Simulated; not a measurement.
**CaZrS3 (Pnma): a many-body input that goes wrong, and its mend**

Aim: the G0W0 gap of CaZrS3 (Pnma). The first input has a fault.

Program: an electronic-structure code. Level of theory: G0W0 on LDA, plane waves, PAW. Results are calculated unless marked as measured.

### 1. Set-up

It takes space group Pnma (No. 62, orthorhombic). The conventional cell has a = 7.082 Å, b = 9.662 Å, c = 6.588 Å, α = 90.00°, β = 90.00°, γ = 90.00°. Nearest to Ca lie 8 S at 2.83 to 3.42 Å. Nearest to Zr lie 6 S at 2.56 to 2.58 Å. Nearest to S lie 2 Zr at 2.56 to 2.58 Å and 3 Ca at 2.87 to 3.42 Å. S has 2 Zr at 2.56 Å and 2 Ca at 2.83 to 2.84 Å nearest. Farther neighbours and most contacts between anions are not listed.

The cell and positions are those that the Materials Project relaxed with its own functionals (PBE, PBE+U or r2SCAN), kept fixed. The default PAW set here is soft_2. Its files were made with PBE.

### 2. First try

Contents of input.yaml:

```yaml
crystal:
  lattice:
    - [7.082334, 0.0, 0.0]
    - [0.0, 9.662054, 0.0]
    - [0.0, 0.0, 6.5877]
  atoms:
    - { symbol: Ca, position: [0.09278, 0.25, 0.033387] }
    - { symbol: Ca, position: [0.40722, 0.75, 0.533387] }
    - { symbol: Ca, position: [0.59278, 0.25, 0.466613] }
    - { symbol: Ca, position: [0.90722, 0.75, 0.966613] }
    - { symbol: Zr, position: [0.0, 0.0, 0.5] }
    - { symbol: Zr, position: [0.5, 0.0, 0.0] }
    - { symbol: Zr, position: [0.5, 0.5, 0.0] }
    - { symbol: Zr, position: [0.0, 0.5, 0.5] }
    - { symbol: S, position: [0.190566, 0.56411, 0.816615] }
    - { symbol: S, position: [0.309434, 0.43589, 0.316615] }
    - { symbol: S, position: [0.690566, 0.93589, 0.683385] }
    - { symbol: S, position: [0.809434, 0.06411, 0.183385] }
    - { symbol: S, position: [0.809434, 0.43589, 0.183385] }
    - { symbol: S, position: [0.690566, 0.56411, 0.683385] }
    - { symbol: S, position: [0.309434, 0.06411, 0.316615] }
    - { symbol: S, position: [0.190566, 0.93589, 0.816615] }
    - { symbol: S, position: [0.965508, 0.25, 0.625417] }
    - { symbol: S, position: [0.534492, 0.75, 0.125417] }
    - { symbol: S, position: [0.465508, 0.25, 0.874583] }
    - { symbol: S, position: [0.034492, 0.75, 0.374583] }
kpoints:
  mp_grid: { grid: [2, 2, 2] }
hamiltonian:
  xc: lda
scf:
  occupations: { method: fixed }
gw:
  n_empty_bands: 732
  ecut_chi: 10
  qp_bands: [v4, c4]
  qp_kpoints: band_edges
  screening: { model: contour_deformation }
```

Run with:

```
$ dft run input.yaml --threads 24 --pin off --max-ram 82944MiB --backend cuda --events-out ev --progress --plain --runs-dir out --devices 1 --max-vram 78GiB
```

Numbers of over 12 decimals in the logs are rounded to 6 here.

The log of the run:

```text
GPUs: using 1 of 1 available (devices: 1).
Engine: dft, aarch64-unknown-linux-gnu
Pseudopotentials: kind: paw
Pseudopotential: Ca, paw, valence charge 10, recommended cutoff 420 eV (normal), Ca.paw
Pseudopotential: Zr, paw, valence charge 12, recommended cutoff 420 eV (normal), Zr.paw
Pseudopotential: S, paw, valence charge 6, recommended cutoff 420 eV (normal), S.paw
Functional definition: SPW92
  exchange = slater_x
  correlation = pw_c
[...]
Crystal: 20 atoms, lattice volume = 450.796 Å³
Basis set: ecut = 420 eV, 8793 PW (Γ)
Bands: 100, of which v1, the nominal top of the filled ones, is band 80 counted from 1 (79 counted from 0)
Symmetry: 8 space group operations
Space group: Pnma (ITA 62), of the structure as read, at distance tolerance 7.7e-5 Å
k-points: 8
Non-local potential: Ca, projectors of the file, l = 0: 3, l = 1: 2, l = 2: 2
Non-local potential: Zr, projectors of the file, l = 0: 3, l = 1: 2, l = 2: 2, l = 3: 2
Non-local potential: S, projectors of the file, l = 0: 2, l = 1: 2, l = 2: 2
PAW form: soft (Blöchl's): semilocal exchange-correlation on the pseudo side does not see the compensation charge
PAW frozen core: Ca, regenerated for the run's functional, and the local potential with it (the file was generated under x = pbe(κ = 0.804, μ = 0.219515), c = pbe(β = 0.066725))
PAW frozen core: Zr, regenerated for the run's functional, and the local potential with it (the file was generated under x = pbe(κ = 0.804, μ = 0.219515), c = pbe(β = 0.066725))
PAW frozen core: S, regenerated for the run's functional, and the local potential with it (the file was generated under x = pbe(κ = 0.804, μ = 0.219515), c = pbe(β = 0.066725))
PAW one-centre angular grid: Ca, 110 points (default); XC on 64 Gauss nodes
PAW one-centre angular grid: Zr, 590 points (default); XC on 64 Gauss nodes
PAW one-centre angular grid: S, 110 points (default); XC on 64 Gauss nodes
Initial density: superposition of atomic densities (neutral atoms: chi_scale 0, normalization atom), corrected by the library's trained network
Initial wavefunctions: pseudopotential atomic-orbital guess
[...]
Functional: x = slater, c = lda
SCF iter   1: F=—  HF=-33870.812834 eV  |F-HF|=—  |Δ(HF+E_count)|=         —  Δρ=6.45e-3  dr2=2.43e-1  ethr=1.77e-3  ⟨swp⟩=5.4  Hψ=2887  notcnv=0  defer=120
preconditioner: auto → Resta (q_TF=auto, 2.296 Å⁻¹)  ε∞=6.3  [insulator: Δε(μ)=0.983 eV  Ē_g=7.453 eV  n_scr=94 (ndim 8)  ℏωp=17.1 eV  f_vac=0.000  ε∞_Penn≈6.3]
SCF iter   2: F=—  HF=-33870.765007 eV  |F-HF|=—  |Δ(HF+E_count)|=   4.78e-2  Δρ=3.03e-3  dr2=2.98e-2  ethr=1.52e-4  ⟨swp⟩=2.1  Hψ=1225  notcnv=0  defer=140
SCF iter   3: F=—  HF=-33870.758944 eV  |F-HF|=—  |Δ(HF+E_count)|=   6.06e-3  Δρ=1.23e-3  dr2=5.94e-3  ethr=1.86e-5  ⟨swp⟩=1.5  Hψ=724  notcnv=0  defer=140
SCF iter   4: F=—  HF=-33870.757866 eV  |F-HF|=—  |Δ(HF+E_count)|=   1.08e-3  Δρ=1.42e-4  dr2=6.54e-5  ethr=3.71e-6  ⟨swp⟩=2.0  Hψ=946  notcnv=0  defer=127
SCF iter   5: F=—  HF=-33870.757889 eV  |F-HF|=—  |Δ(HF+E_count)|=   2.36e-5  Δρ=2.58e-5  dr2=4.98e-6  ethr=4.09e-8  ⟨swp⟩=2.0  Hψ=1182  notcnv=0  defer=92
SCF iter   6: F=—  HF=-33870.757890 eV  |F-HF|=—  |Δ(HF+E_count)|=   3.31e-7  Δρ=6.98e-6  dr2=2.60e-7  ethr=3.11e-9  ⟨swp⟩=2.0  Hψ=1192  notcnv=0  defer=92
SCF iter   7: F=-33870.757890 eV  HF=-33870.757890 eV  |F-HF|=4.45e-9  |Δ(HF+E_count)|=   3.35e-8  Δρ=1.55e-6  dr2=1.86e-8  ethr=6.25e-11  ⟨swp⟩=14.1  Hψ=3610  notcnv=0
SCF 1 converged in 7 iterations: F = -33870.757890 eV  dr2 = 1.86e-8
[...]
NSCF: frozen V_eff on 8 k-points
[...]
NSCF: frozen V_eff on 8 k-points
[...]
SCF converged after 7 iterations
[...]
0    84      8.1035    -9.9164    -4.0603   -15.5950  0.7687     9.8197     9.7217  root *
     1    77      6.0792   -17.3548     2.5284   -15.0953  0.7716     6.3463     6.3482  root
     1    78      6.0792   -17.3548     2.5284   -15.0953  0.7716     6.3463     6.3482  root
     1    79      6.1146   -17.4342     2.7152   -14.8904  0.7698     6.2853     6.2861  root
     1    80      6.1146   -17.4342     2.7152   -14.8904  0.7698     6.2853     6.2861  root
     1    81      8.5750    -9.3760    -4.2037   -15.0924  0.7663    10.1868    10.0878  root
     1    82      8.5750    -9.3760    -4.2037   -15.0924  0.7663    10.1868    10.0878  root
     1    83      8.7531   -10.4545    -3.8571   -15.7652  0.7658    10.2965    10.2066  root
     1    84      8.7531   -10.4545    -3.8571   -15.7652  0.7658    10.2965    10.2066  root
     2    77      6.3382   -17.9403     2.5856   -15.5934  0.7764     6.5755     6.5769  root
     2    78      6.3382   -17.9403     2.5856   -15.5934  0.7764     6.5755     6.5769  root
     2    79      6.3399   -17.6830     2.5140   -15.4168  0.7759     6.5862     6.5877  root
     2    80      6.3399   -17.6830     2.5140   -15.4168  0.7759     6.5862     6.5877  root
     2    81      7.9433    -9.7046    -4.0768   -15.3760  0.7695     9.6343     9.5380  root
     2    82      7.9433    -9.7046    -4.0768   -15.3760  0.7695     9.6343     9.5380  root
[...]
3    81      8.7072    -9.5512    -4.2614   -15.3441  0.7634    10.3451    10.2388  root ?
     3    82      8.7072    -9.5512    -4.2614   -15.3441  0.7634    10.3451    10.2388  root ?
     3    83      8.7749    -9.6359    -4.2533   -15.4055  0.7626    10.3969    10.2913  root ?
     3    84      8.7749    -9.6359    -4.2533   -15.4055  0.7626    10.3969    10.2913  root ?
[...]
4    83      8.7601   -10.4781    -4.0577   -16.0690  0.7615    10.3951    10.2932  root ?
     4    84      8.7601   -10.4781    -4.0577   -16.0690  0.7615    10.3951    10.2932  root ?
[...]
6    81      8.8377    -9.7674    -4.2014   -15.4981  0.7641    10.4705    10.3670  root ?
     6    82      8.8377    -9.7674    -4.2014   -15.4981  0.7641    10.4705    10.3670  root ?
     6    83      8.8377    -9.7674    -4.2014   -15.4981  0.7641    10.4705    10.3670  root ?
     6    84      8.8377    -9.7674    -4.2014   -15.4981  0.7641    10.4705    10.3670  root ?
[...]
7    80      6.1090   -17.3441     2.6729   -14.8881  0.7686     6.3246     6.3259  root
     7    81      8.4521   -10.1849    -3.8586   -15.5142  0.7689    10.0100     9.9229  root
     7    82      8.4521   -10.1849    -3.8586   -15.5142  0.7689    10.0100     9.9229  root
     7    83      8.4521   -10.1849    -3.8586   -15.5142  0.7689    10.0100     9.9229  root
     7    84      8.4521   -10.1849    -3.8586   -15.5142  0.7689    10.0100     9.9229  root
```

Wall time 11 s (1 × NVIDIA GB200 (shared by 2 runs) with 24 threads of Arm Neoverse V2, shared host); peak memory 3 GiB; 41 s of CPU time.

The column dr2 measures how far the density is from self-consistency, as an energy; F and HF (Harris–Foulkes) agree once it is small.

**What went wrong?**

The run ended normally, though the input holds a fault or crude settings.

The fault: screening cutoff of 10 eV. Nearly all local fields and short-range correlation are left out.

It printed a gap of 2.41 eV, which is an artefact of the settings.

### 3. A better input

Now the one-shot GW correction: screening in the RPA, then the self-energy of the levels asked for.

input.yaml, as its differences from that of step 2:

```diff
@@ -33,4 +33,4 @@
 gw:
-  n_empty_bands: 732
-  ecut_chi: 10
+  n_empty_bands: 406
+  ecut_chi: 54
   qp_bands: [v4, c4]
```

The log of the run:

```text
GPUs: using 1 of 1 available (devices: 1).
[...]
Crystal: 20 atoms, lattice volume = 450.796 Å³
Basis set: ecut = 420 eV, 8793 PW (Γ)
Bands: 100, of which v1, the nominal top of the filled ones, is band 80 counted from 1 (79 counted from 0)
[... 1 set-up line as in the run before ...]
[...]
k-points: 8
[...]
SCF iter   1: F=—  HF=-33870.812834 eV  |F-HF|=—  |Δ(HF+E_count)|=         —  Δρ=6.45e-3  dr2=2.43e-1  ethr=1.77e-3  ⟨swp⟩=5.4  Hψ=2887  notcnv=0  defer=120
[...]
SCF iter   7: F=-33870.757890 eV  HF=-33870.757890 eV  |F-HF|=4.45e-9  |Δ(HF+E_count)|=   3.35e-8  Δρ=1.55e-6  dr2=1.86e-8  ethr=6.25e-11  ⟨swp⟩=14.1  Hψ=3610  notcnv=0
SCF 1 converged in 7 iterations: F = -33870.757890 eV  dr2 = 1.86e-8
[...]
NSCF: frozen V_eff on 8 k-points
[...]
G₀W₀ screening: q 1/8
[... further progress lines ...]
SCF converged after 7 iterations
[...]
0    84      8.1035    -9.9164    -4.7058   -15.5950  0.7331     9.1233     9.0762  root
     1    77      6.0792   -17.3548     2.3171   -15.0953  0.7234     6.1367     6.1369  root
     1    78      6.0792   -17.3548     2.3171   -15.0953  0.7234     6.1367     6.1369  root
     1    79      6.1146   -17.4342     2.5360   -14.8904  0.7194     6.1068     6.1068  root
     1    80      6.1146   -17.4342     2.5360   -14.8904  0.7194     6.1068     6.1068  root
     1    81      8.5750    -9.3760    -4.7660   -15.0924  0.7317     9.5727     9.5254  root
     1    82      8.5750    -9.3760    -4.7660   -15.0924  0.7317     9.5727     9.5254  root
     1    83      8.7531   -10.4545    -4.3958   -15.7652  0.7266     9.7098     9.6679  root
[...]
7    81      8.4521   -10.1849    -4.4044   -15.5142  0.7316     9.4178     9.3771  root
     7    82      8.4521   -10.1849    -4.4044   -15.5142  0.7316     9.4178     9.3771  root
     7    83      8.4521   -10.1849    -4.4044   -15.5142  0.7316     9.4178     9.3771  root
     7    84      8.4521   -10.1849    -4.4044   -15.5142  0.7316     9.4178     9.3771  root
```

Run time: 6.7 s. Hardware: 1 × NVIDIA GB200 (shared by 2 runs) with 24 threads; peak memory 2.4 GiB.

Numbers from this step:

- bands summed: 486
- RPA ε∞ on this mesh (eigenvalues): 11.66, 12.03, 14.76
- plane waves in the screening matrix: 393
- q-points in the mesh: 8
- G0W0 gap on the mesh: 1.955 eV
- k of the valence top: 0, 0, 0
- k of the conduction bottom: 0, 0, 0
- starting gap on the mesh: 1.092 eV
- Z at the valence top: 0.7342
- Z at the conduction bottom: 0.7381
- least direct G0W0 gap on the computed points: 1.955 eV

The gap on the mesh goes from 1.09 eV to 1.95 eV, a correction of +0.86 eV. Between the two edge states, bare exchange in place of the xc potential would open the gap by 7.56 eV, and correlation takes back 6.69 eV.

### 4. Summary of results

| Property | Result |
| --- | --- |
| first try | converged after 11 s |
| better run | G0W0 gap on the mesh 1.95 eV (2×2×2 mesh, 406 empty bands, screening to 54 eV) |

The second run differs in: empty bands and screening cutoff (eV). Bands and cutoff are finite, so the gap is not at the basis limit. The miss can reach some tenths of an eV and take either sign; the mesh is an error of its own. The 2×2×2 mesh is coarse for this cell (its supercell is 13 Å along the shortest edge). The RPA ε∞ on it, from the LDA start, is 11.66, 12.03 and 14.76; such meshes misread the long-range screening, most where the gap is narrow. The many-body steps are scalar-relativistic: spin-orbit coupling is not in them.

[Paths, hosts, dates, memory and timing lines, banners, echoed tables and standing remarks are left out of the program output.]

[Logs are printed without paths, hosts, clocks, repeated set-up lines and the standing remarks that a program may print on its own settings, such as how far it seeks lower states.]

[Runs of the session that timed out or met a known fault of the program may be left out.]

[Cells called generated may have been cut or substituted from an entry of the Crystallography Open Database or the Materials Project.]

[Hosts, paths, dates, database ids (printed as entryN), source tags and the programs' standing remarks are cut or masked in the printed files.]
